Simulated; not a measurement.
# GdTiO3: which magnetic order is lowest

A self-consistent run ends on one state, which hangs on the start. Several orders of GdTiO3 are therefore started and their energies compared.

Main program and level: unnamed code; PBEsol with U = 6 eV on Gd f and U = 3 eV on Ti d; plane-wave spin-polarised DFT, collinear, default PAW files, self-consistent single point.

### 1. Starting point

Symmetry: Pnma, No. 62, orthorhombic system. The conventional cell has a = 5.706 Å, b = 7.747 Å, c = 5.412 Å, α = 90.00°, β = 90.00°, γ = 90.00°. Nearest to Gd lie 8 O at 2.31 to 2.72 Å. Nearest to Ti lie 6 O at 2.03 to 2.05 Å. O has 2 Ti at 2.03 Å and 2 Gd at 2.31 to 2.37 Å nearest. O has 2 Ti at 2.05 Å and 3 Gd at 2.37 to 2.72 Å nearest. Farther neighbours and most contacts between anions are not listed.

### 2. Run 1 (ferro ++++++++)

The density is converged from the given moments; the state reached depends on that start.

All moments start parallel, the simplest order.

The input, input.yaml:

```yaml
crystal:
  lattice:
    - [5.706203, 0.0, 0.0]
    - [0.0, 7.746719, 0.0]
    - [0.0, 0.0, 5.411929]
  atoms:
    - { symbol: Gd, position: [0.069117, 0.25, 0.981645], spin: 7.0 }
    - { symbol: Gd, position: [0.430883, 0.75, 0.481645], spin: 7.0 }
    - { symbol: Gd, position: [0.569117, 0.25, 0.518355], spin: 7.0 }
    - { symbol: Gd, position: [0.930883, 0.75, 0.018355], spin: 7.0 }
    - { symbol: Ti, position: [0.5, 0.0, 0.0], spin: 1.0 }
    - { symbol: Ti, position: [0.0, 0.0, 0.5], spin: 1.0 }
    - { symbol: Ti, position: [0.0, 0.5, 0.5], spin: 1.0 }
    - { symbol: Ti, position: [0.5, 0.5, 0.0], spin: 1.0 }
    - { symbol: O, position: [0.467661, 0.25, 0.105266] }
    - { symbol: O, position: [0.032339, 0.75, 0.605266] }
    - { symbol: O, position: [0.967661, 0.25, 0.394734] }
    - { symbol: O, position: [0.532339, 0.75, 0.894734] }
    - { symbol: O, position: [0.299992, 0.052618, 0.694672] }
    - { symbol: O, position: [0.200008, 0.947382, 0.194672] }
    - { symbol: O, position: [0.799992, 0.447382, 0.805328] }
    - { symbol: O, position: [0.700008, 0.552618, 0.305328] }
    - { symbol: O, position: [0.700008, 0.947382, 0.305328] }
    - { symbol: O, position: [0.799992, 0.052618, 0.805328] }
    - { symbol: O, position: [0.200008, 0.552618, 0.194672] }
    - { symbol: O, position: [0.299992, 0.447382, 0.694672] }
magnetization:
  spin_polarized: true
kpoints:
  mp_grid: { grid: [6, 4, 6] }
hamiltonian:
  xc: pbesol
  hubbard:
    sites:
      - { species: Gd, l: f, u_eff: 6.0 }
      - { species: Ti, l: d, u_eff: 3.0 }
scf:
  occupations: { method: fermi_dirac, width: 0.02 }
checkpoint:
  write: ground.run
  compress: false
  write_wavefunctions: false
  write_every: 100000
```

Started as:

```sh
$ dft run input.yaml --threads 32 --pin off --max-ram 143360MiB --backend cuda --events-out ev --progress --plain --runs-dir out
```

Numbers of over 12 decimals in the logs are rounded to 6 here.

The log of the run:

```text
Gd: projections on atomic orbitals take those of the free atom [Kr 4d10] 4f7 5s2 5p6 5d1 6s2, of charge +0.00 (hamiltonian.pseudopotentials.projection_atoms); the dataset's partial waves leave at most 2.5e-4 of an orbital's norm unspanned inside its sphere
Ti: projections on atomic orbitals take those of the free atom [Ne] 3s2 3p6 3d2 4s2, of charge +0.00 (hamiltonian.pseudopotentials.projection_atoms); the dataset's partial waves leave at most 4.1e-7 of an orbital's norm unspanned inside its sphere
O: projections on atomic orbitals take those of the free atom [He] 2s2 2p4, of charge +0.00 (hamiltonian.pseudopotentials.projection_atoms); the dataset's partial waves leave at most 1.9e-8 of an orbital's norm unspanned inside its sphere
Engine: dft, aarch64-unknown-linux-gnu
Pseudopotentials: kind: paw
Pseudopotential: Gd, paw, valence charge 18, recommended cutoff 420 eV (normal), Gd.paw
Pseudopotential: Ti, paw, valence charge 12, recommended cutoff 420 eV (normal), Ti.paw
Pseudopotential: O, paw, valence charge 6, recommended cutoff 420 eV (normal), O.paw
Functional definition: PBEsol
  exchange = pbesol_x
  correlation = pbesol_c
[...]
Crystal: 20 atoms, lattice volume = 239.231 Å³
Basis set: ecut = 420 eV, 4661 PW (Γ)
Bands: 135, of which v1, the nominal top of the filled ones, is band 96 counted from 1 (95 counted from 0)
Symmetry: 8 space group operations
Space group: Pnma (ITA 62), of the structure as read, at distance tolerance 6.2e-5 Å
Magnetic group: BNS 62.441 (UNI 539), of the structure as read, at distance tolerance 6.2e-5 Å
k-points: 48 of 144
Non-local potential: Gd, projectors of the file, l = 0: 3, l = 1: 2, l = 2: 2, l = 3: 3
Non-local potential: Ti, projectors of the file, l = 0: 3, l = 1: 2, l = 2: 3, l = 3: 1
Non-local potential: O, projectors of the file, l = 0: 2, l = 1: 2, l = 2: 1
PAW form: soft (Blöchl's): semilocal exchange-correlation on the pseudo side does not see the compensation charge
PAW frozen core: Gd, regenerated for the run's functional, and the local potential with it (the file was generated under x = pbe(κ = 0.804, μ = 0.219515), c = pbe(β = 0.066725))
PAW frozen core: Ti, regenerated for the run's functional, and the local potential with it (the file was generated under x = pbe(κ = 0.804, μ = 0.219515), c = pbe(β = 0.066725))
PAW frozen core: O, regenerated for the run's functional, and the local potential with it (the file was generated under x = pbe(κ = 0.804, μ = 0.219515), c = pbe(β = 0.066725))
PAW one-centre angular grid: Gd, 590 points (default); XC on 64 Gauss nodes
PAW one-centre angular grid: Ti, 590 points (default); XC on 64 Gauss nodes
PAW one-centre angular grid: O, 110 points (default); XC on 64 Gauss nodes
Initial density: superposition of atomic densities (chi_scale 0.1, normalization cell, long waves kept (reshape's long-wave potential 0.00 eV rms))
Starting moments: Σ|m| = 32 μB on 8 of 20 sites
Initial wavefunctions: pseudopotential atomic-orbital guess
[...]
Functional: x = pbesol(κ = 0.804, μ = 0.123457), c = pbesol(β = 0.046)
SCF iter   1: F=—  HF=-53561.638510 eV  |F-HF|=—  |Δ(HF+E_count)|=         —  Δρ=5.37e-2 (↑5.37e-2 ↓3.05e-2)  dr2=1.64e1  dr2_m=1.05e0  M=29.525 μB ∫|m|=30.670 μB  β_m=0.30  ethr=3.10e-3  ⟨swp⟩=6.0  Hψ=48622  notcnv=0  defer=460
Mixer restart at iter 1: flushing history
preconditioner: auto → Kerker (q_TF=auto, 2.630 Å⁻¹)  [metal: Δε(μ)=0.002 eV  Ē_g=12.925 eV  σ=0.020 eV  W_gap=0.03  n_scr=74 (ndim 8)  ℏωp=29.6 eV  f_vac=0.000  D(μ)=28.73/eV (n_scr^D=394)]
spin=Collinear: Kerker preconditioning applied to the charge; magnetization (m = ρ↑ − ρ↓) channel mixes plain (no charge-response kernel on spin).
SCF iter   2: F=—  HF=-53559.763907 eV  |F-HF|=—  |Δ(HF+E_count)|=    1.87e0  Δρ=3.20e-2 (↑3.20e-2 ↓2.22e-2)  dr2=5.52e0  dr2_m=5.76e-1  M=30.126 μB ∫|m|=31.058 μB  β_m=0.47  ethr=3.10e-3  ⟨swp⟩=2.8  Hψ=24189  notcnv=0  defer=1656
[...]
SCF iter   8: F=—  HF=-53562.525053 eV  |F-HF|=—  |Δ(HF+E_count)|=   2.70e-2  Δρ=1.44e-3 (↑1.44e-3 ↓7.37e-4)  dr2=7.09e-3  dr2_m=1.18e-3  M=32.000 μB ∫|m|=32.430 μB  β_m=0.93  ethr=1.13e-5  ⟨swp⟩=2.9  Hψ=26016  notcnv=0  defer=1539
Mixer restart at iter 8: flushing history
SCF iter   9: F=—  HF=-53559.827592 eV  |F-HF|=—  |Δ(HF+E_count)|=         —  Δρ=3.18e-3 (↑3.18e-3 ↓6.20e-4)  dr2=9.57e-3  dr2_m=5.92e-3  M=32.000 μB ∫|m|=32.481 μB  β_m=1.00  ethr=3.69e-6  ⟨swp⟩=2.7  Hψ=25987  notcnv=0  defer=1533
[...]
SCF iter  34: F=-53562.609155 eV  HF=-53562.609155 eV  |F-HF|=1.37e-8  |Δ(HF+E_count)|=   3.64e-6  Δρ=3.97e-6 (↑1.58e-6 ↓3.97e-6)  dr2=3.83e-8  dr2_m=8.91e-9  M=24.000 μB ∫|m|=32.074 μB  ethr=5.21e-11  ⟨swp⟩=2.2  Hψ=44542  notcnv=0
SCF 1 converged in 34 iterations: F = -53562.609155 eV  dr2 = 3.83e-8
  greatest PAW one-centre occupation: 0.999 electrons in one spin orbital (limit 2), on the Ti atom at site 6 (counted from 0), in its partial waves of l = 0
concurrent solve slots: 28 of 32 are kept, ahead of what memory takes: no pass of the eigensolver takes more rounds on 28
[...]
Symmetry: 4 space group operations
k-points: 56 of 144
[...]
Starting moments: Σ|m| = 32 μB on 8 of 20 sites; this step starts from the density that it was given
[...]
iter 1 solved again at ethr=1.99e-11 eV; its pass at ethr=5.21e-7 eV (dr2=3.81e-8 eV) is discarded
SCF iter   1: F=—  HF=-53562.609155 eV  |F-HF|=—  |Δ(HF+E_count)|=         —  Δρ=3.97e-6 (↑1.57e-6 ↓3.97e-6)  dr2=3.81e-8  dr2_m=8.91e-9  M=24.000 μB ∫|m|=32.074 μB  ethr=1.99e-11  ⟨swp⟩=1.0  Hψ=79450  notcnv=0
preconditioner: auto → Resta (q_TF=auto, 2.630 Å⁻¹)  ε∞=5.9  [insulator: Δε(μ)=1.327 eV  Ē_g=13.385 eV  σ=0.020 eV  W_gap=1.00  n_scr=74 (ndim 8)  ℏωp=29.6 eV  f_vac=0.000  D(μ)=0.00/eV (n_scr^D=0)  ε∞_Penn≈5.9]
spin=Collinear: Resta preconditioning applied to the charge; magnetization (m = ρ↑ − ρ↓) channel mixes plain (no charge-response kernel on spin).
SCF iter   2: F=—  HF=-53562.609164 eV  |F-HF|=—  |Δ(HF+E_count)|=   9.26e-6  Δρ=5.76e-5 (↑5.34e-5 ↓5.76e-5)  dr2=3.59e-5  dr2_m=3.20e-7  M=24.000 μB ∫|m|=32.074 μB  ethr=5.21e-7  ⟨swp⟩=1.0  Hψ=40432  notcnv=0
[...]
SCF iter   4: F=-53562.609155 eV  HF=-53562.609155 eV  |F-HF|=1.06e-9  |Δ(HF+E_count)|=   1.31e-7  Δρ=8.37e-7 (↑8.37e-7 ↓4.83e-7)  dr2=1.78e-9  dr2_m=2.56e-10  M=24.000 μB ∫|m|=32.074 μB  ethr=5.21e-11  ⟨swp⟩=1.1  Hψ=40411  notcnv=0
an SCF along what the orbitals of the run's state read of its open shells (or to have them read: on a GPU, or by another smearing), with 4 of the crystal's symmetry operations given up (56 k-points in place of 48), reached no lower state that the run goes on to. This is no proof of a minimum
concurrent solve slots: 28 of 32 are kept, ahead of what memory takes: no pass of the eigensolver takes more rounds on 28
[...]
iter 1 solved again at ethr=1.99e-11 eV; its pass at ethr=5.21e-7 eV (dr2=3.81e-8 eV) is discarded
SCF iter   1: F=—  HF=-53562.609155 eV  |F-HF|=—  |Δ(HF+E_count)|=         —  Δρ=3.97e-6 (↑1.57e-6 ↓3.97e-6)  dr2=3.81e-8  dr2_m=8.91e-9  M=24.000 μB ∫|m|=32.074 μB  ethr=1.99e-11  ⟨swp⟩=1.0  Hψ=79304  notcnv=0
[...]
SCF iter   2: F=—  HF=-53562.609155 eV  |F-HF|=—  |Δ(HF+E_count)|=   8.61e-8  Δρ=1.64e-5 (↑1.13e-5 ↓1.64e-5)  dr2=1.85e-6  dr2_m=5.43e-8  M=24.000 μB ∫|m|=32.074 μB  ethr=5.21e-7  ⟨swp⟩=1.0  Hψ=40432  notcnv=0
SCF iter   3: F=—  HF=-53562.609155 eV  |F-HF|=—  |Δ(HF+E_count)|=   1.63e-7  Δρ=2.75e-6 (↑1.56e-6 ↓2.75e-6)  dr2=4.28e-8  dr2_m=3.00e-9  M=24.000 μB ∫|m|=32.074 μB  ethr=5.21e-11  ⟨swp⟩=2.1  Hψ=41110  notcnv=0
SCF iter   4: F=-53562.609155 eV  HF=-53562.609155 eV  |F-HF|=4.00e-10  |Δ(HF+E_count)|=   8.89e-8  Δρ=3.55e-7 (↑3.55e-7 ↓3.42e-7)  dr2=5.41e-10  dr2_m=5.85e-11  M=24.000 μB ∫|m|=32.074 μB  ethr=3.43e-11  ⟨swp⟩=1.0  Hψ=40320  notcnv=0
an SCF along what the orbitals of the run's state read of its open shells (or to have them read: on a GPU, or by another smearing), with 4 of the crystal's symmetry operations given up (56 k-points in place of 48), reached no lower state that the run goes on to. This is no proof of a minimum
SCF converged after 34 iterations
Magnetization: 24.0000 μB (108.0000 up, 84.0000 down)
Absolute magnetization: 32.0647 μB (∫|ρ↑−ρ↓|, with the PAW one-centre terms)
Spin contamination: 3.9808 ħ² per cell (⟨S²⟩ above its minimum at these occupations)
Per-site moments (μB) at R_I (Å): [(6.846347, 0.952607), (6.846347, 0.952607), (6.846347, 0.952607), (6.846347, 0.952607), (-0.666406, 0.836199), (-0.666406, 0.836199), (-0.666406, 0.836199), (-0.666406, 0.836199), (-0.016507, 0.836199), (-0.016507, 0.836199), (-0.016507, 0.836199), (-0.016507, 0.836199), (-0.021207, 0.845288), (-0.021207, 0.845288), (-0.021207, 0.845288), (-0.021207 [...]
Free energy (F): -53562.609155 eV
Harris-Foulkes:  -53562.609155 eV  (|F-HF|=1.37e-8)
Internal energy: -53562.609155 eV  (E = F + TS)
E sigma→0 (E₀):  -53562.609155 eV
Fermi energy:    14.810081 eV
--- Per-component energies (eV) ---
  E_band       = -443.770636
  E_kinetic    = 4809.556283
  E_local      = -13499.141769  (includes V_loc(G=0)·N_el)
  E_nonlocal   = 1769.344658
  E_hartree    = 5356.959439
  E_xc         = -2200.522875
  E_vxc        = -2634.647221  (∫ρ·V_xc dr)
  E_hubbard    = 8.128621  (on-site DFT+U / exact-exchange correction)
  E_vhub       = -82.489772  (the Hubbard potential's part of the band-sum identity)
  E_paw        = -31298.076260  (= ΣΔE_a)
  E_vpaw       = -1520.349328  (= ΣTr[D̂ρ^β])
  E_aug_tail   = 0.029988  (compensation charges beyond the density's cutoff)
  E_ewald      = -18512.512915
  E_core_change = 3.625675  (= ΣΔE_core)
  E_smearing   = -0.000000  (= −TS)
  E_closure    = -0.000000  (closes the sum)
  Σ components = -53562.609155   (vs F -53562.609155, Δ=0.00e0)
Occupation matrices written to <dir>
```

Run time: 38 s. Hardware: 1 × NVIDIA GB200 with 32 threads of Arm Neoverse V2, shared host; peak memory 6.4 GiB.

The column dr2 measures how far the density is from self-consistency, as an energy; F and HF (Harris–Foulkes) agree once it is small.

Site moment by atom:

```csv
atom,site moment (μB)
Gd1,6.85
Gd2,6.85
Gd3,6.85
Gd4,6.85
Ti5,-0.67
Ti6,-0.67
Ti7,-0.67
Ti8,-0.67
O9,-0.02
O10,-0.02
O11,-0.02
O12,-0.02
O13,-0.02
O14,-0.02
O15,-0.02
O16,-0.02
O17,-0.02
O18,-0.02
O19,-0.02
O20,-0.02
```

The run ends ferrimagnetic, with moments up to 6.85 μB; some typed moments turned over.

(Continued in part 2 of 5.)

[Logs and program files are shortened in this print: banners, set-up blocks, solver, clock and traceback lines can be left out without a mark of their own.]

[Logs are printed without paths, hosts, clocks, repeated set-up lines and the standing remarks that a program may print on its own settings, such as how far it seeks lower states.]

[Hosts, paths, dates, database ids (printed as entryN), source tags and the programs' standing remarks are cut or masked in the printed files.]

[Where a cell is said to come from a database of computed structures, the database is the Materials Project.]
